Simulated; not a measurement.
# From LDA to G0W0: ZrSiO4 (I4_1/a), part 2 of 3

Aim: the quasiparticle gap of ZrSiO4 (I4_1/a), starting from LDA.

LDA, then G0W0 on it, plane waves, PAW. Known limits of the many-body steps: finite bands, screening cutoff and k mesh; no spin-orbit coupling in G0W0.

So far. Step 2 (Bands along the symmetry lines): Over mesh and path the gap is 4.203 eV, from k = Γ to k = (-0.101, 0.101, 0.500). The least direct gap found is 4.299 eV, at k = Γ. On the 8×8×8 mesh alone the same run gives 4.204 eV, so that mesh misses an edge of LDA: 4.204 − 4.203 = +0.001 eV.

## 3. G0W0 on the 4×4×4 mesh

G0W0 replaces the xc potential by a self-energy built once from the orbitals of the start. Levels are corrected in the window of bands that the input names, at points of the mesh.

This step: G0W0 on LDA, plane waves, PAW; PAW set soft_1.

Input file input.yaml:

```yaml
crystal:
  lattice:
    - [-2.367, 2.367, 5.255]
    - [2.367, -2.367, 5.255]
    - [2.367, 2.367, -5.255]
  atoms:
    - { symbol: Zr, position: [0.5, 0.5, 0.0] }
    - { symbol: Zr, position: [0.25, 0.75, 0.5] }
    - { symbol: Si, position: [0.0, 0.0, 0.0] }
    - { symbol: Si, position: [0.75, 0.25, 0.5] }
    - { symbol: O, position: [0.2361083214, 0.3372749284, 0.418082144] }
    - { symbol: O, position: [0.0872749284, 0.1691927844, 0.601166607] }
    - { symbol: O, position: [0.9191927844, 0.8180261774, 0.581917856] }
    - { symbol: O, position: [0.5680261774, 0.4861083214, 0.398833393] }
    - { symbol: O, position: [0.5138916786, 0.9127250716, 0.081917856] }
    - { symbol: O, position: [0.6627250716, 0.0808072156, 0.898833393] }
    - { symbol: O, position: [0.8308072156, 0.4319738226, 0.918082144] }
    - { symbol: O, position: [0.1819738226, 0.7638916786, 0.101166607] }
kpoints:
  mp_grid: { grid: [4, 4, 4] }
hamiltonian:
  xc: lda
  pseudopotentials: { kind: paw, paw: { folder: soft_1 }, xc_functional: pbe }
scf:
  occupations: { method: fixed }
gw:
  n_empty_bands: 645
  ecut_chi: 180.0
  qp_bands: [v4, c4]
  qp_kpoints: band_edges
  screening: { model: contour_deformation }
```

On the command line:

```console
> dft run input.yaml --threads 3 --pin off --max-ram 92160MiB --backend cuda --events-out ev --progress --plain --runs-dir out --devices 1 --max-vram 13GiB
```

Numbers of over 12 decimals in the logs are rounded to 6 here.

The program printed:

```text
GPUs: using 1 of 1 available (devices: 1).
[...]
GPU FFT provider: cuFFT
GPU libraries: cuBLAS 13.8.2, cuFFT 12.4.0, cuSOLVER 12.3.4
Crystal: 12 atoms, lattice volume = 117.769 Å³
Basis set: ecut = 420 eV, 2273 PW (Γ)
Bands: 52, of which v1, the nominal top of the filled ones, is band 40 counted from 1 (39 counted from 0)
Symmetry: 8 space group operations
[...]
k-points: 14 of 64
[...]
GPU buffer pool allocated for 91125 grid points (all kernels)
[...]
SCF iter   1: F=—  HF=-13835.784551 eV  |F-HF|=—  |Δ(HF+E_count)|=         —  Δρ=8.39e-2  dr2=9.88e0  ethr=3.10e-3  ⟨swp⟩=4.6  Hψ=2537  notcnv=0  defer=139
[...]
SCF iter   8: F=-13832.932732 eV  HF=-13832.932732 eV  |F-HF|=1.41e-9  |Δ(HF+E_count)|=   5.05e-8  Δρ=3.09e-6  dr2=9.54e-9  ethr=1.25e-10  ⟨swp⟩=12.2  Hψ=3295  notcnv=0
SCF 1 converged in 8 iterations: F = -13832.932732 eV  dr2 = 9.54e-9
[...]
NSCF: frozen V_eff on 14 k-points
the band table was solved once the SCF had ended and its energy, with any forces and stress, was formed, with the checks that follow a solve (2952 applications of the Hamiltonian). They found nothing against the state; the energy, forces and stress were not computed again (output.eigenvalues in the input reference)
[...]
G₀W₀ screening: q 1/14
[... further progress lines ...]
[...]
SCF converged after 8 iterations
Free energy (F): -13832.932732 eV
[...]
Internal energy: -13832.932732 eV  (E = F + TS)
E sigma→0 (E₀):  -13832.932732 eV
Fermi energy:    9.749358 eV
[...]
--- Band table (eV; the first three rows and the last of 14) ---
  k-point 0: bands = [... 36 lower, 8.9070, 9.3545, 9.7494, 9.7494, 14.0488, 14.6658, 15.6024, 15.6502, ... 8 higher]
  k-point 1: bands = [... 36 lower, 8.7610, 9.1254, 9.2407, 9.2693, 14.0949, 14.3670, 15.0894, 15.2975, ... 8 higher]
  k-point 2: bands = [... 36 lower, 9.0716, 9.0716, 9.2300, 9.2300, 14.0388, 14.0388, 14.9396, 14.9396, ... 8 higher]
  k-point 13: bands = [... 36 lower, 8.9864, 8.9864, 9.6264, 9.6264, 14.2739, 14.2739, 15.5236, 15.5236, ... 8 higher]
--- G₀W₀: contour deformation, 6 samples at zero and on the imaginary axis and 1 off it, 64 q-points, 645 empty bands' worth ---
  eigenvalues of the whole cell's RPA ε∞ on this k-mesh (on a slab, of 1 + 4πα/V) = 4.3906, 4.4544, 4.4544; static W/v taken at q = 0 is 0.225401
  bands read: the sum over 685 bands ends inside a degenerate multiplet in 3 slots, whose members it reads at an even weight; the widest, k=2: bands 685 to 686 (counted from 1) at 1/2 each
  gw.qp_kpoints: band_edges: 14 of 14 stored k-points solved, in 1 pass; an edge of the gap read off the rows below is read off those points alone
    ik  band        ε_KS         Σx   Σc(E_QP)       V_xc       Z   E_QP_lin       E_QP  E_QP is
     0    37      8.9070   -25.9234     4.6151   -20.4601  0.7614     8.0491     8.0588  root
     0    38      9.3545   -26.8921     4.4491   -21.6439  0.7707     8.5484     8.5554  root
     0    39      9.7494   -26.7169     4.5295   -21.4033  0.7664     8.9582     8.9653  root
     0    40      9.7494   -26.7169     4.5295   -21.4033  0.7664     8.9582     8.9653  root
     0    41     14.0488   -11.2467    -5.5015   -18.1099  0.7983    15.4329    15.4104  root
     0    42     14.6658   -11.8995    -5.5414   -18.8208  0.7908    16.0715    16.0458  root
     0    43     15.6024   -13.4465    -5.4158   -20.2642  0.7867    17.0299    17.0043  root
     0    44     15.6502   -12.4244    -5.3497   -19.1456  0.7932    17.0451    17.0215  root
     1    37      8.7610   -25.9538     4.6720   -20.4072  0.7609     7.8759     7.8864  root
     1    38      9.1254   -26.2053     4.5812   -20.7942  0.7637     8.2868     8.2955  root
     1    39      9.2407   -26.5286     4.4804   -21.2332  0.7677     8.4181     8.4258  root
     1    40      9.2693   -25.7799     4.3929   -20.5908  0.7652     8.4654     8.4732  root
     1    41     14.0949   -11.7413    -5.3240   -18.4058  0.7969    15.4566    15.4354  root
     1    42     14.3670   -11.4536    -5.5095   -18.3236  0.7954    15.7510    15.7275  root
     1    43     15.0894   -12.3359    -5.4020   -19.1052  0.7984    16.4782    16.4567  root
     1    44     15.2975   -12.1034    -5.5093   -19.0023  0.7988    16.7099    16.6870  root
     2    37      9.0716   -26.2950     4.6487   -20.7945  0.7634     8.2105     8.2198  root
     2    38      9.0716   -26.2950     4.6487   -20.7945  0.7634     8.2105     8.2198  root
     2    39      9.2300   -26.1726     4.4693   -20.8906  0.7655     8.4094     8.4174  root
     2    40      9.2300   -26.1726     4.4693   -20.8906  0.7655     8.4094     8.4174  root
     2    41     14.0388   -11.3584    -5.3661   -18.0598  0.7993    15.3950    15.3741  root
     2    42     14.0388   -11.3584    -5.3661   -18.0598  0.7993    15.3950    15.3741  root
     2    43     14.9396   -11.6392    -5.4347   -18.4263  0.8039    16.3121    16.2919  root
     2    44     14.9396   -11.6392    -5.4347   -18.4263  0.8039    16.3121    16.2919  root
     3    37      8.8097   -25.8580     4.6341   -20.3595  0.7610     7.9352     7.9454  root
     3    38      9.0607   -26.4802     4.4858   -21.1657  0.7682     8.2239     8.2320  root
     3    39      9.4735   -26.4856     4.5099   -21.1751  0.7663     8.6654     8.6729  root
     3    40      9.6726   -26.7017     4.5195   -21.3990  0.7664     8.8823     8.8894  root
     3    41     14.0780   -11.5190    -5.4183   -18.2892  0.7977    15.4517    15.4298  root
     3    42     14.5499   -11.7286    -5.5785   -18.6839  0.7907    15.9523    15.9266  root
     3    43     15.3276   -12.7965    -5.4201   -19.6033  0.7933    16.7377    16.7143  root
     3    44     15.3380   -12.0401    -5.5164   -18.9552  0.7999    16.7596    16.7367  root
     4    37      8.8183   -25.7939     4.5515   -20.3946  0.7626     7.9610     7.9706  root
     4    38      9.1080   -26.1185     4.5454   -20.7447  0.7639     8.2710     8.2797  root
     4    39      9.2559   -26.4444     4.5908   -21.0302  0.7643     8.4242     8.4325  root
     4    40      9.3430   -26.3473     4.5434   -20.9889  0.7647     8.5200     8.5281  root
     4    41     13.9960   -11.3352    -5.3912   -18.0671  0.8001    15.3575    15.3367  root
     4    42     14.2367   -11.5127    -5.4089   -18.2663  0.7965    15.6034    15.5813  root
     4    43     14.9749   -11.7922    -5.4454   -18.5972  0.8018    16.3553    16.3345  root
     4    44     15.1465   -11.9217    -5.4770   -18.7786  0.8014    16.5482    16.5264  root
[...]
12    41     14.0797   -11.1589    -5.5255   -18.0433  0.7987    15.4611    15.4387  root
    12    42     14.2473   -11.7386    -5.3952   -18.4848  0.7956    15.6206    15.5983  root
    12    43     15.2630   -12.3648    -5.4094   -19.1578  0.7976    16.6690    16.6466  root
    12    44     15.2731   -12.2048    -5.5363   -19.1376  0.7965    16.6932    16.6696  root
    13    37      8.9864   -26.0752     4.3501   -20.9283  0.7682     8.1821     8.1895  root
    13    38      8.9864   -26.0752     4.3501   -20.9283  0.7682     8.1821     8.1895  root
    13    39      9.6264   -26.5540     4.5476   -21.2123  0.7649     8.8249     8.8323  root
    13    40      9.6264   -26.5540     4.5476   -21.2123  0.7649     8.8249     8.8323  root
    13    41     14.2739   -11.3737    -5.5764   -18.3245  0.7955    15.6723    15.6483  root
    13    42     14.2739   -11.3737    -5.5764   -18.3245  0.7955    15.6723    15.6483  root
    13    43     15.5236   -12.7292    -5.4971   -19.6351  0.7910    16.9578    16.9323  root
    13    44     15.5236   -12.7292    -5.4971   -19.6351  0.7910    16.9578    16.9323  root
```

Wall time 68 s (1 × NVIDIA H100 80GB HBM3 (shared by 6 runs) with 3 threads of AMD EPYC 7R13 (Zen 3), shared host); peak memory 2.4 GiB; 2.1 min of CPU time.

This step gave:

```yaml
bands_summed: 685
rpa_eps_infinity_on_this_mesh_eigenvalues: 4.391, 4.454, 4.454
plane_waves_in_the_screening_matrix: 631
q_points_in_the_mesh: 64
g0w0_gap_over_the_corrected_points: 6.351 eV
k_of_the_valence_top: 0, 0, 0
k_of_the_conduction_bottom: 0, 0.25, -0.5
starting_gap_on_the_mesh: 4.231 eV
z_at_the_valence_top: 0.7664
z_at_the_conduction_bottom: 0.8022
least_direct_g0w0_gap_over_the_corrected_points: 6.445 eV
```

Over all 14 irreducible mesh points the G0W0 gap is 6.351 eV, from k = Γ to k = (0.000, 0.250, -0.500). The LDA gap of this run on the mesh is 4.231 eV. The two states that bound the G0W0 gap lie that far apart at the start, so the correction of the gap is 6.351 − 4.231 = +2.120 eV. The start of this run differs from the step before in mesh (8×8×8 and 4×4×4).

Labels follow the order of the start: v1 is the top filled band, c1 the lowest empty one; levels that stay degenerate share a row, the window can cut a multiplet, doubted levels are not marked in this list, bands outside the window were not corrected, and the list may be a part of the corrected levels. Levels before and after the correction, in eV, zero at the valence-band top of each column:

|  | conduction bottom | valence top |
| --- | --- | --- |
| Kohn-Sham | 4.23 | 0.00 |
| G0W0 | 6.35 | 0.00 |

|  | level | occupation | energy (eV) |
| --- | --- | --- | --- |
| Kohn-Sham | Γ v3 | 2 | -0.395 |
| Kohn-Sham | Γ v2-v1 | 2 | 0.000 |
| Kohn-Sham | Γ c1 | 0 | 4.299 |
| Kohn-Sham | Γ c2 | 0 | 4.916 |
| Kohn-Sham | Γ c3 | 0 | 5.853 |
| Kohn-Sham | (0 0.25 -0.5) v3 | 2 | -0.722 |
| Kohn-Sham | (0 0.25 -0.5) v2 | 2 | -0.362 |
| Kohn-Sham | (0 0.25 -0.5) v1 | 2 | -0.314 |
| Kohn-Sham | (0 0.25 -0.5) c1 | 0 | 4.231 |
| Kohn-Sham | (0 0.25 -0.5) c2 | 0 | 4.442 |
| Kohn-Sham | (0 0.25 -0.5) c3 | 0 | 5.197 |
| G0W0 | Γ v3 | 2 | -0.410 |
| G0W0 | Γ v2-v1 | 2 | 0.000 |
| G0W0 | Γ c1 | 0 | 6.445 |
| G0W0 | Γ c2 | 0 | 7.081 |
| G0W0 | Γ c3 | 0 | 8.039 |
| G0W0 | (0 0.25 -0.5) v3 | 2 | -0.773 |
| G0W0 | (0 0.25 -0.5) v2 | 2 | -0.391 |
| G0W0 | (0 0.25 -0.5) v1 | 2 | -0.330 |
| G0W0 | (0 0.25 -0.5) c1 | 0 | 6.351 |
| G0W0 | (0 0.25 -0.5) c2 | 0 | 6.573 |
| G0W0 | (0 0.25 -0.5) c3 | 0 | 7.343 |

The parts of the quasiparticle energy for the two states that bound the G0W0 gap, in eV on the run's own scale (QP = start + Σx + Σc − Vxc, with Σc at the quasiparticle energy):

| edge | k | band | start | Σx | Σc | Vxc | Z | QP |
| --- | --- | --- | --- | --- | --- | --- | --- | --- |
| valence top | Γ | 39 | 9.749 | −26.717 | 4.529 | −21.403 | 0.766 | 8.965 |
| conduction bottom | (0.000, 0.250, -0.500) | 41 | 13.980 | −11.105 | −5.400 | −17.840 | 0.802 | 15.316 |

(Part 2 of 3 ends here.)

[Paths, hosts, dates, memory and timing lines, banners, echoed tables and standing remarks are left out of the program output.]

[Logs are printed without paths, hosts, clocks, repeated set-up lines and the standing remarks that a program may print on its own settings, such as how far it seeks lower states.]

[Runs of the session that timed out or met a known fault of the program may be left out.]

[Cells called generated may have been cut or substituted from an entry of the Crystallography Open Database or the Materials Project.]

[Hosts, paths, dates, database ids (printed as entryN), source tags and the programs' standing remarks are cut or masked in the printed files.]

[Where an RPA ε∞ is given, it is that of the G0W0 mesh and is not shown converged in it. Names of k-points follow the symmetry that the program found, which can be lower than the space group named. Band edges on a path are those of the sampled points; other points can move an edge, and change direct to indirect where valleys lie close.]

[Hybrid gaps are those of their k-mesh and are not shown converged in it.]
